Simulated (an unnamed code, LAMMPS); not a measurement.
## Amorphous 75SiO2-25GeO2 (mol %) (96 atoms): geometry optimisation

Wanted: the relaxed structure of amorphous 75SiO2-25GeO2 (mol %) (96 atoms) and its electronic structure.

Main program and level: unnamed code; Kohn-Sham DFT, PBE, PAW (set soft_2), plane waves.

### 1. Starting point

The cell holds 96 atoms: 24 Si, 8 Ge and 64 O. Cell: a = 11.368 Å, b = 11.368 Å, c = 11.368 Å, α = 90.0°, β = 90.0°, γ = 90.0°. 96 atoms (24 Si, 8 Ge, 64 O) placed at random at 2.58 g/cm³, melted at 5000 K for 10 ps at fixed volume with the Morse and Coulomb pair potential with partial charges (Pedone, Malavasi, Menziani, Cormack and Segre, J. Phys. Chem. B 110, 11780 (2006)). Quenched from 5000 K to 300 K at 50 K/ps and fixed volume, held 5 ps, then minimised at fixed cell.

What the set-up can't give: The quench rate of 50 K/ps is many orders above laboratory rates, so the cell is likely richer in defects and strain than a real sample. The network of bonds at the start is that of the classical potential that made the cell. Sampling is at Γ alone, for a cell whose shortest periodic width is 11 Å.

### 2. How the cell was made

A classical potential supplies the starting structure, since it reaches far longer times than DFT.

This step: classical MD, Morse and Coulomb pair potential with partial charges (Pedone, Malavasi, Menziani, Cormack and Segre, J. Phys. Chem. B 110, 11780 (2006)) (LAMMPS 22 Jul 2025 - Update 4).

File in.lmp:

```
# melt-quench of Si24Ge8O64
units metal
atom_style charge
boundary p p p
region box block 0 11.3683 0 11.3683 0 11.3683
create_box 3 box
mass 1 28.0850   # Si
mass 2 72.6300   # Ge
mass 3 15.9990   # O
create_atoms 1 random 24 39565 NULL overlap 1.5 maxtry 2000
create_atoms 2 random 8 39572 NULL overlap 1.5 maxtry 2000
create_atoms 3 random 64 39579 NULL overlap 1.5 maxtry 2000
pair_style hybrid/overlay pedone 5.5 coul/long 8.0
pair_coeff * * coul/long
pair_coeff 1 3 pedone 0.340554 2.006700 2.100000 1   # Si-O
pair_coeff 2 3 pedone 0.158118 2.294230 2.261313 5   # Ge-O
pair_coeff 3 3 pedone 0.042395 1.379316 3.618701 22   # O-O
set type 1 charge 2.4
set type 2 charge 2.4
set type 3 charge -1.2
kspace_style pppm 1.0e-4
neigh_modify delay 0 every 1 check yes
thermo_style custom step time temp pe press density
thermo_modify norm yes
timestep 0.002
thermo 100
min_style cg
minimize 1e-4 1e-4 200 2000
reset_timestep 0
velocity all create 5000 39566 mom yes dist gaussian
fix lim all nve/limit 0.05
fix lan all langevin 5000 5000 0.2 39567 zero yes
thermo 500
run 1000 post no
# [... 10 lines left out ...]
thermo 1250
fix md all nvt temp 300 300 0.2
run 2500 post no
unfix md
thermo 100
min_style cg
minimize 0 1e-3 2000 20000
write_dump all custom glass.dump id type xs ys zs modify sort id
```

Started as:

```console
lmp -in in.lmp -log none -nocite
```

Numbers of over 12 decimals in the logs are rounded to 6 here.

The log of the run:

```text
LAMMPS (22 Jul 2025 - Update 4)
Created orthogonal box = (0 0 0) to (11.3683 11.3683 11.3683)
Created 24 atoms
Created 8 atoms
Created 64 atoms
PPPM initialization ...
  G vector (1/distance) = 0.37846696
  grid = 12 12 12
  estimated relative force accuracy = 7.6640406e-05
   Step          Time           Temp          PotEng         Press         Density
         0   0              0             -0.52492242     543734.94      2.5757865
        78   0.156          0             -17.146743     -34458.719      2.5757865
Minimization stats:
  Stopping criterion = energy tolerance
[... 36 lines left out ...]
     55000   110            326.51399     -17.413229      31.445173      2.5757865
     55500   111            296.37813     -17.415042     -2592.8701      2.5757865
   Step          Time           Temp          PotEng         Press         Density
     55500   111            296.37813     -17.415042     -2592.8701      2.5757865
     55520   111.04         296.37813     -17.445539     -3228.5285      2.5757865
Minimization stats:
  Stopping criterion = linesearch alpha is zero
  Energy initial, next-to-last, final =
     -17.4150416853035  -17.4455388088075  -17.4455388088075
  Force two-norm initial, final = 12.382017 0.27777586
  Iterations, force evaluations = 20 71
```

### 3. Single point at the start

The forces at the start show how far the geometry lies from a minimum of this functional.

File input.yaml:

```yaml
crystal:
  lattice:
    - [11.3683, 0.0, 0.0]
    - [0.0, 11.3683, 0.0]
    - [0.0, 0.0, 11.3683]
  atoms:
    - { symbol: Si, position: [0.11292, 0.8444, 0.58818] }
    - { symbol: Si, position: [0.63178, 0.48784, 0.96342] }
    - { symbol: Si, position: [0.31906, 0.20093, 0.05363] }
    - { symbol: Si, position: [0.28807, 0.68816, 0.00792] }
    - { symbol: Si, position: [0.88235, 0.60088, 0.30929] }
    - { symbol: Si, position: [0.44333, 0.96147, 0.62015] }
    - { symbol: Si, position: [0.57982, 0.26554, 0.37878] }
    - { symbol: Si, position: [0.1005, 0.1887, 0.37531] }
    - { symbol: Si, position: [0.72945, 0.88997, 0.89282] }
    - { symbol: Si, position: [0.97362, 0.99554, 0.22075] }
    - { symbol: Si, position: [0.0494, 0.74338, 0.14914] }
    - { symbol: Si, position: [0.28302, 0.42506, 0.66655] }
    - { symbol: Si, position: [0.85821, 0.34394, 0.409] }
    - { symbol: Si, position: [0.04502, 0.14499, 0.99893] }
    - { symbol: Si, position: [0.53165, 0.39719, 0.61556] }
    - { symbol: Si, position: [0.65391, 0.65148, 0.17946] }
    - { symbol: Si, position: [0.32429, 0.35034, 0.26732] }
    - { symbol: Si, position: [0.47048, 0.81278, 0.83856] }
    - { symbol: Si, position: [0.71865, 0.0059, 0.63973] }
    - { symbol: Si, position: [0.25423, 0.16425, 0.59873] }
    - { symbol: Si, position: [0.06506, 0.0772, 0.73957] }
    - { symbol: Si, position: [0.32244, 0.85425, 0.40921] }
    - { symbol: Si, position: [0.43532, 0.33326, 0.85908] }
    - { symbol: Si, position: [0.71865, 0.92774, 0.15484] }
    - { symbol: Ge, position: [0.387, 0.61552, 0.26052] }
    - { symbol: Ge, position: [0.8654, 0.3686, 0.94206] }
    - { symbol: Ge, position: [0.90632, 0.66429, 0.91476] }
    - { symbol: Ge, position: [0.65131, 0.62224, 0.71275] }
    - { symbol: Ge, position: [0.84662, 0.25055, 0.66882] }
    - { symbol: Ge, position: [0.14934, 0.63809, 0.76124] }
    - { symbol: Ge, position: [0.47193, 0.04447, 0.24986] }
    - { symbol: Ge, position: [0.84007, 0.77652, 0.53339] }
    - { symbol: O, position: [0.31538, 0.32402, 0.12832] }
    - { symbol: O, position: [0.41358, 0.86697, 0.51937] }
    - { symbol: O, position: [0.97202, 0.16589, 0.68159] }
    - { symbol: O, position: [0.79496, 0.76359, 0.88352] }
    - { symbol: O, position: [0.03011, 0.86801, 0.20909] }
    - { symbol: O, position: [0.00156, 0.64523, 0.2434] }
    - { symbol: O, position: [0.38761, 0.11508, 0.1443] }
    - { symbol: O, position: [0.72309, 0.29864, 0.3591] }
    - { symbol: O, position: [0.54015, 0.62926, 0.26291] }
    - { symbol: O, position: [0.37161, 0.95522, 0.32071] }
    - { symbol: O, position: [0.31846, 0.38865, 0.80167] }
    - { symbol: O, position: [0.97842, 0.26608, 0.38248] }
    - { symbol: O, position: [0.83783, 0.69916, 0.40338] }
    - { symbol: O, position: [0.75677, 0.94711, 0.01794] }
    - { symbol: O, position: [0.41362, 0.90477, 0.74721] }
    - { symbol: O, position: [0.74834, 0.14155, 0.63316] }
    - { symbol: O, position: [0.31936, 0.48599, 0.30008] }
    - { symbol: O, position: [0.35917, 0.62322, 0.1101] }
    - { symbol: O, position: [0.1963, 0.87071, 0.47538] }
    - { symbol: O, position: [0.68175, 0.54834, 0.84321] }
    - { symbol: O, position: [0.52914, 0.70457, 0.75851] }
    - { symbol: O, position: [0.83089, 0.97162, 0.23313] }
    - { symbol: O, position: [0.98981, 0.7859, 0.55444] }
    - { symbol: O, position: [0.90678, 0.51477, 0.94568] }
    - { symbol: O, position: [0.46448, 0.32068, 0.30276] }
    - { symbol: O, position: [0.77394, 0.5906, 0.21908] }
    - { symbol: O, position: [0.83701, 0.32139, 0.79998] }
    - { symbol: O, position: [0.75581, 0.96337, 0.77462] }
    - { symbol: O, position: [0.18445, 0.75514, 0.67314] }
    - { symbol: O, position: [0.5153, 0.3201, 0.73781] }
    - { symbol: O, position: [0.72567, 0.38697, 0.00189] }
    - { symbol: O, position: [0.07765, 0.95689, 0.66843] }
    - { symbol: O, position: [0.99091, 0.06798, 0.10072] }
    - { symbol: O, position: [0.36518, 0.07811, 0.59093] }
    - { symbol: O, position: [0.59413, 0.98549, 0.18347] }
    - { symbol: O, position: [0.21512, 0.26633, 0.31918] }
    - { symbol: O, position: [0.8887, 0.47351, 0.36659] }
    - { symbol: O, position: [0.84769, 0.33938, 0.54906] }
    - { symbol: O, position: [0.22512, 0.62946, 0.89352] }
    - { symbol: O, position: [0.03546, 0.07382, 0.87606] }
    - { symbol: O, position: [0.54635, 0.13092, 0.35371] }
    - { symbol: O, position: [0.05003, 0.07381, 0.31001] }
    - { symbol: O, position: [0.27174, 0.30333, 0.59776] }
    - { symbol: O, position: [0.17795, 0.73728, 0.08856] }
    - { symbol: O, position: [0.50938, 0.42695, 0.93329] }
    - { symbol: O, position: [0.15946, 0.14451, 0.49584] }
    [... 12 atom lines left out ...]
    - { symbol: O, position: [0.96139, 0.72885, 0.03956] }
    - { symbol: O, position: [0.18463, 0.16667, 0.02564] }
    - { symbol: O, position: [0.38121, 0.77404, 0.94005] }
    - { symbol: O, position: [0.55253, 0.31494, 0.50751] }
    - { symbol: O, position: [0.19263, 0.13694, 0.72273] }
    - { symbol: O, position: [0.62363, 0.4997, 0.62802] }
kpoints:
  mp_grid: { grid: [1, 1, 1] }
hamiltonian:
  xc: pbe
scf:
  occupations: { method: fermi_dirac, width: 0.025 }
output:
  forces: true
```

Started as:

```console
dft run input.yaml --threads 4 --pin off --max-ram 8192MiB --backend cpu --events-out ev --progress --plain --runs-dir out
```

The log of the run:

```text
Engine: dft, x86_64-unknown-linux-gnu
Pseudopotentials: kind: paw
Pseudopotential: Si, paw, valence charge 4, recommended cutoff 420 eV (normal), Si.paw
Pseudopotential: Ge, paw, valence charge 14, recommended cutoff 420 eV (normal), Ge.paw
Pseudopotential: O, paw, valence charge 6, recommended cutoff 420 eV (normal), O.paw
[... 5 lines on functional and potentials left out ...]
Crystal: 96 atoms, lattice volume = 1469.219 Å³
Basis set: ecut = 420 eV, 28545 PW (Γ), exchange–correlation on 160×160×160 points (8 copies of the dense FFT grid, shifted against one another)
Bands: 392, of which v1, the nominal top of the filled ones, is band 296 counted from 1 (295 counted from 0)
Symmetry: 1 space group operations
Space group: P1 (ITA 1), of the structure as read, at distance tolerance 1.1e-4 Å
k-points: 1
[... 7 lines on functional and potentials left out ...]
Initial density: superposition of atomic densities (neutral atoms: chi_scale 0, normalization atom), corrected by the library's trained network
Initial wavefunctions: pseudopotential atomic-orbital guess
Functional: x = pbe(κ = 0.804, μ = 0.219515), c = pbe(β = 0.066725)
SCF iter   1: F=—  HF=-86002.617079 eV  |F-HF|=—  |Δ(HF+E_count)|=         —  Δρ=2.23e-3  dr2=8.57e-2  ethr=1.77e-3  ⟨swp⟩=6.0  Hψ=1682  notcnv=0  defer=86
preconditioner: auto → Resta (q_TF=auto, 2.345 Å⁻¹)  ε∞=2.7  [insulator: Δε(μ)=3.821 eV  Ē_g=18.141 eV  σ=0.025 eV  W_gap=1.00  n_scr=304 (ndim 8)  ℏωp=23.6 eV  f_vac=0.262  D(μ)=0.00/eV (n_scr^D=0)  ε∞_Penn≈2.7]
SCF iter   2: F=—  HF=-86002.615745 eV  |F-HF|=—  |Δ(HF+E_count)|=   1.33e-3  Δρ=1.09e-3  dr2=1.68e-2  ethr=1.45e-5  ⟨swp⟩=2.0  Hψ=633  notcnv=0  defer=91
SCF iter   3: F=—  HF=-86002.617123 eV  |F-HF|=—  |Δ(HF+E_count)|=   1.38e-3  Δρ=4.54e-4  dr2=4.01e-3  ethr=2.84e-6  ⟨swp⟩=2.0  Hψ=500  notcnv=0  defer=42
automatic band count: iteration 3 solves 343 bands in place of 392: the levels show a gap, and the empty bands left out lie too high to hold charge; the band table lists the bands solved (type scf.n_extra_bands for more)
SCF iter   4: F=—  HF=-86002.616988 eV  |F-HF|=—  |Δ(HF+E_count)|=   1.36e-4  Δρ=1.40e-4  dr2=3.60e-4  ethr=6.77e-7  ⟨swp⟩=2.0  Hψ=563  notcnv=0  defer=42
SCF iter   5: F=—  HF=-86002.616992 eV  |F-HF|=—  |Δ(HF+E_count)|=   4.60e-6  Δρ=9.10e-5  dr2=1.05e-4  ethr=6.07e-8  ⟨swp⟩=2.0  Hψ=588  notcnv=0  defer=42
SCF iter   6: F=—  HF=-86002.616972 eV  |F-HF|=—  |Δ(HF+E_count)|=   2.00e-5  Δρ=2.25e-5  dr2=7.43e-6  ethr=1.77e-8  ⟨swp⟩=2.0  Hψ=576  notcnv=0  defer=42
SCF iter   7: F=—  HF=-86002.614425 eV  |F-HF|=—  |Δ(HF+E_count)|=   2.55e-3  Δρ=1.10e-5  dr2=1.60e-6  ethr=1.26e-9  ⟨swp⟩=2.0  Hψ=639  notcnv=0  defer=42
SCF iter   8: F=—  HF=-86002.614425 eV  |F-HF|=—  |Δ(HF+E_count)|=   1.67e-8  Δρ=3.47e-6  dr2=1.69e-7  ethr=2.70e-10  ⟨swp⟩=2.0  Hψ=595  notcnv=0  defer=42
SCF iter   9: F=-86002.614425 eV  HF=-86002.614425 eV  |F-HF|=1.76e-8  |Δ(HF+E_count)|=   2.10e-8  Δρ=1.65e-6  dr2=3.48e-8  ethr=1.69e-11  ⟨swp⟩=4.0  Hψ=1121  notcnv=0
SCF 1 converged in 9 iterations: F = -86002.614425 eV  dr2 = 3.48e-8
  greatest PAW one-centre occupation: 0.999 electrons in one spin orbital (limit 2), on the Ge atom at site 28 (counted from 0), in its partial waves of l = 2
SCF converged after 9 iterations
Free energy (F): -86002.614425 eV
Harris-Foulkes:  -86002.614425 eV  (|F-HF|=1.76e-8)
Internal energy: -86002.614425 eV  (E = F + TS)
E sigma→0 (E₀):  -86002.614425 eV
Fermi energy:    3.636310 eV
--- Per-component energies (eV) ---
  E_band       = -4527.158430
  E_kinetic    = 13375.613120
  E_local      = -67733.154445  (includes V_loc(G=0)·N_el)
  E_nonlocal   = 7074.184963
  E_hartree    = 27735.082703
  E_xc         = -6665.836925
  E_vxc        = -7688.115551  (∫ρ·V_xc dr)
  E_paw        = -38712.252124  (= ΣΔE_a)
  E_vpaw       = -5026.012198  (= ΣTr[D̂ρ^β])
  E_aug_tail   = 0.167738  (compensation charges beyond the density's cutoff)
  E_ewald      = -21076.419455
  E_smearing   = -0.000000  (= −TS)
  E_closure    = 0.000000  (closes the sum)
  Σ components = -86002.614425   (vs F -86002.614425, Δ=0.00e0)
--- Forces (eV/Å), atoms counted from 1 ---
  atom   1  Si    -0.18800230     0.19979398     0.89350339
  atom   2  Si     0.81732728    -0.02633430    -1.59181087
  atom   3  Si     0.05496042     0.98901582     1.20202638
  atom   4  Si    -1.06777992     0.55540933    -0.46161684
  atom   5  Si    -0.44073516     1.25468594    -0.28308176
  atom   6  Si    -0.45375156    -0.18816136     0.15689479
  atom   7  Si    -0.62811338     1.24808815    -1.21607788
  atom   8  Si     0.59161707     1.62958169    -0.15734123
  atom   9  Si    -1.06009295    -0.71045342    -0.76101712
  atom  10  Si    -0.64212092     0.30651196    -1.01932040
  atom  11  Si    -0.58797187    -0.91998706    -1.20537272
  atom  12  Si     2.91420805    -1.39434206     1.56660035
  atom  13  Si    -0.63295168    -1.65825216    -0.32950102
  atom  14  Si     0.44744876     0.62906903    -0.72822567
[...]
atom  95  O      0.43881023     0.09181794     1.01620201
  atom  96  O      1.47520771     0.34242006    -1.29825434
  max |Σ_I F_I| component: 5.71e-5 eV/Å
```

Wall time 7.7 s (4 threads of Intel Xeon 6975P-C (Granite Rapids), shared host); peak memory 2 GiB.

In the SCF lines HF is the Harris–Foulkes energy and dr2 the Hartree energy of the density residual, in eV; the loop may stop once dr2 is under the threshold and the program's other checks hold. Hψ counts applications of the Hamiltonian.

Read from the output:

```yaml
free_energy: -86002.6144 eV
free_energy_per_atom: -895.8606 eV/atom
scf_cycles: 9
r_m_s_force_component: 0.7924 eV/Å
longest_force: 3.678 eV/Å
fermi_energy: 3.636 eV
```

The r.m.s. force component of 0.79 eV/Å sets the starting point.

Length of the force by element:

| element | coordination | atoms | mean length of the force (eV/Å) | spread | least | most |
| --- | --- | --- | --- | --- | --- | --- |
| Ge | all | 8 | 1.06 | 0.408 | 0.614 | 1.67 |
| O | all | 64 | 1.06 | 0.396 | 0.318 | 2.00 |
| Si | all | 24 | 1.74 | 0.818 | 0.479 | 3.68 |

(Part 1 of 4 ends here.)

[Logs are printed without paths, hosts, clocks, repeated set-up lines and the standing remarks that a program may print on its own settings, such as how far it seeks lower states.]

[Hosts, paths, dates, database ids (printed as entryN), source tags and the programs' standing remarks are cut or masked in the printed files.]
